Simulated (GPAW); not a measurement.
# Monolayer MgCl2: surface electronic structure, part 4 of 4

How far below the vacuum do the levels of monolayer MgCl2 lie, and where along the normal do they sit?

GPAW 26.7.0; DFT, PBEsol, PAW datasets of GPAW, plane waves, scalar-relativistic.

So far. Step 2 (The crystal that the slab is cut from): At this level the gap is 4.78 eV on the k-mesh of the self-consistent run, which can miss the band edges.

## (4) Bands by layer (continued)

Peaks of A(k,E) at the labelled points: for each region the eleven nearest the zero at most, each over 6 % of that point's highest, and the highest may be left out; weight and spread sum the levels within three half widths or 0.3 eV, so near peaks share levels. Peaks of the spectral function, the first 40 of 56 rows:

```
point  weight on  E (eV)  A (1/eV)  weight near the peak  rms spread of levels (eV)
    M      total   -2.85     6.381                     1                          0
    M      total   -1.77     6.466                     1                          0
    M      total   -1.29     6.499                     1                          0
    M      total   -0.91     12.89                     2                          0
    M      total   -0.43     6.521                     1                          0
    M      total    7.03     12.72                     2                          0
    M        top   -2.85     1.776                 0.278                          0
    M        top   -1.77     2.198                 0.341                          0
    M        top   -1.29     1.966                 0.303                          0
    M        top   -0.91     3.398                 0.525                          0
    M        top   -0.43     2.327                 0.359                          0
    M        top    7.03     3.198                 0.503                          0
    M     middle   -2.85     1.247                 0.196                          0
    M     middle   -1.77     0.562                 0.084                          0
    M     middle   -1.29     1.099                 0.165                          0
    M     middle   -0.91     3.914                 0.613                          0
    M     middle   -0.43     0.478                 0.068                          0
    M     middle    7.03     3.347                 0.526                          0
    Γ      total   -1.79     6.519                     1                          0
    Γ      total   -1.29      12.7                     2                          0
    Γ      total   -0.63     6.373                     1                          0
    Γ      total   -0.09     12.43                     2                          0
    Γ      total    5.27     6.349                     1                          0
    Γ      total    6.41     6.302                     1                          0
    Γ        top   -1.79     1.726                 0.264                          0
    Γ        top   -1.29     3.952                 0.623                          0
    Γ        top   -0.63     1.694                 0.264                          0
    Γ        top   -0.09     4.257                 0.686                          0
    Γ        top    5.27     1.712                  0.27                          0
    Γ        top    6.41     2.025                 0.322                          0
    Γ     middle   -1.79      2.21                 0.344                          0
    Γ     middle   -1.29     1.742                 0.272                          0
    Γ     middle   -0.63     1.722                 0.275                          0
    Γ     middle   -0.09     1.133                  0.18                          0
    Γ     middle    5.27     1.417                 0.224                          0
    Γ     middle    6.41     0.938                 0.149                          0
    X      total   -2.75     6.238                     1                          0
    X      total   -1.65      6.48                     1                          0
    X      total   -1.15     6.417                     1                          0
    X      total   -0.81     6.486                     1                          0
```

From the valence-band maximum. The planar mean, electrostatic potential by z:

z (Å), planar mean, electrostatic potential (eV) and a bar from the least value:
```
      0.0       8.05 ##############################
      0.5       8.05 ##############################
      1.0       8.05 ##############################
      1.5       8.05 ##############################
      2.0       8.05 ##############################
      2.5       8.05 ##############################
      3.0       8.05 ##############################
      3.5       8.05 ##############################
      4.0       8.05 ##############################
      4.5       8.05 ##############################
      5.0       8.04 ##############################
      5.5       8.02 ##############################
      6.0       7.87 ##############################
      6.5       7.08 ############################
      7.0       2.93 ###################
      7.5      -6.26 
      8.0      -0.35 ############
      8.5       0.10 #############
      9.0      -0.79 ###########
      9.5       0.77 ###############
     10.0      -5.59 #
     10.5      -0.11 #############
     11.0       6.35 ##########################
     11.5       7.74 #############################
     12.0       7.99 ##############################
     12.5       8.04 ##############################
     13.0       8.05 ##############################
     13.5       8.05 ##############################
     14.0       8.05 ##############################
     14.5       8.05 ##############################
     15.0       8.05 ##############################
     15.5       8.05 ##############################
     16.0       8.05 ##############################
     16.5       8.05 ##############################
     17.0       8.05 ##############################
     17.5       8.05 ##############################
```

The DOS has structure finer than the step of the table below, so its rows give means over 1 eV, whole bins alone (the curve runs from -14.3 to 7.94 eV). Peaks (eV: height): -12.7: 11.4, -2.7: 3.75, -1.4: 8.02, -0.8: 8.29, -0.2: 6.54, 7.4: 3.06.

DOS against E, zero at the valence-band maximum; means over each step:

E (eV), DOS (states/eV/cell) and a bar:
```
      -13        3.5 ####################
      -12        0.5 ###
      -11        0.0 
      -10        0.0 
       -9        0.0 
       -8        0.0 
       -7        0.0 
       -6        0.0 
       -5        0.0 
       -4        0.0 
       -3        1.1 ######
       -2        2.6 ###############
       -1        5.3 ##############################
        0        3.0 #################
        1        0.0 
        2        0.0 
        3        0.0 
        4        0.0 
        5        0.1 
        6        0.5 ###
        7        2.0 ###########
```

Electrostatic potential energy averaged over the atom's compensation charge by atom:

```
atom  electrostatic potential energy averaged over the atom's compensation charge (eV)
 Cl1                                                                              -194
 Mg2                                                                               -59
 Cl3                                                                              -194
```

States with weight above 0.08 nearest the zero at M of the zone, within the window kept, -2.9 to 7.2 eV (levels that the program groups as degenerate share a row):

```
E (eV)  weight, total  weight, top  weight, middle
 -2.85           1.00         0.28            0.20
 -1.77           1.00         0.34            0.08
 -1.30           1.00         0.30            0.17
 -0.91           2.00         0.53            0.61
 -0.43           1.00         0.36            0.07
  7.03           2.00         0.50            0.53
```

States with weight above 0.08 nearest the zero at Γ of the zone, within the window kept, -2.9 to 7.2 eV (levels that the program groups as degenerate share a row):

```
E (eV)  weight, total  weight, top  weight, middle
 -1.79           1.00         0.26            0.34
 -1.29           2.00         0.62            0.27
 -0.64           1.00         0.26            0.28
 -0.08           2.00         0.69            0.18
  5.27           1.00         0.27            0.22
  6.42           1.00         0.32            0.15
```

States with weight above 0.08 nearest the zero at X of the zone, within the window kept, -2.9 to 7.2 eV (levels that the program groups as degenerate share a row):

```
E (eV)  weight, total  weight, top  weight, middle
 -2.74           1.00         0.51            0.20
 -1.65           1.00         0.23            0.25
 -1.14           1.00         0.00            0.12
 -0.80           1.00         0.11            0.25
 -0.45           1.00         0.30            0.17
  0.00           1.00         0.68            0.10
  6.88           1.00         0.10            0.28
```

The largest force component on a free atom is 0.004 eV/Å, so the atoms are at rest for these settings too.

## (5) Outcome

```json
{"ionisation potential": "8.05 eV", "electron affinity (Kohn–Sham)": "2.78 eV"}
```

The valence top of monolayer MgCl2 lies 8.05 eV below the vacuum and the lowest empty level 2.78 eV. The gap on the path is indirect, from X to Γ. The scalar-relativistic gap is 0.49 eV wider than in the crystal as given, the usual direction, since the bands that disperse along the stacking narrow in few sheets; relaxation of the sheet may add to it. The structure comes from a computed Materials Project entry, not from a measurement. The in-plane lattice is the parent's, not this functional's own, and band edges are sensitive to such strain. The affinity uses the Kohn–Sham gap, which is too small, so the true affinity is lower and the true ionisation potential usually higher.

Measured cost of the runs behind these results (GPAW, PBEsol, MgCl2, 3 atoms, cutoff 420 eV), all on 4 MPI ranks of Intel Xeon Platinum 8488C (Sapphire Rapids), shared host:

| run | k-mesh | wall time |
| --- | --- | --- |
| SCF | 6×6×4 | 5.5 s |
| relaxation | 6×6×1 | 20 s |
| SCF and bands | 8×8×1 | 32 s |

[Logs are printed without paths, hosts, clocks, repeated set-up lines and the standing remarks that a program may print on its own settings, such as how far it seeks lower states.]

[Hosts, paths, dates, database ids (printed as entryN), source tags and the programs' standing remarks are cut or masked in the printed files.]

[Maps of the electrostatic potential energy from the unnamed code leave out the sawtooth potential of an applied field or a dipole correction, so their vacuum need not be flat; work functions include it.]
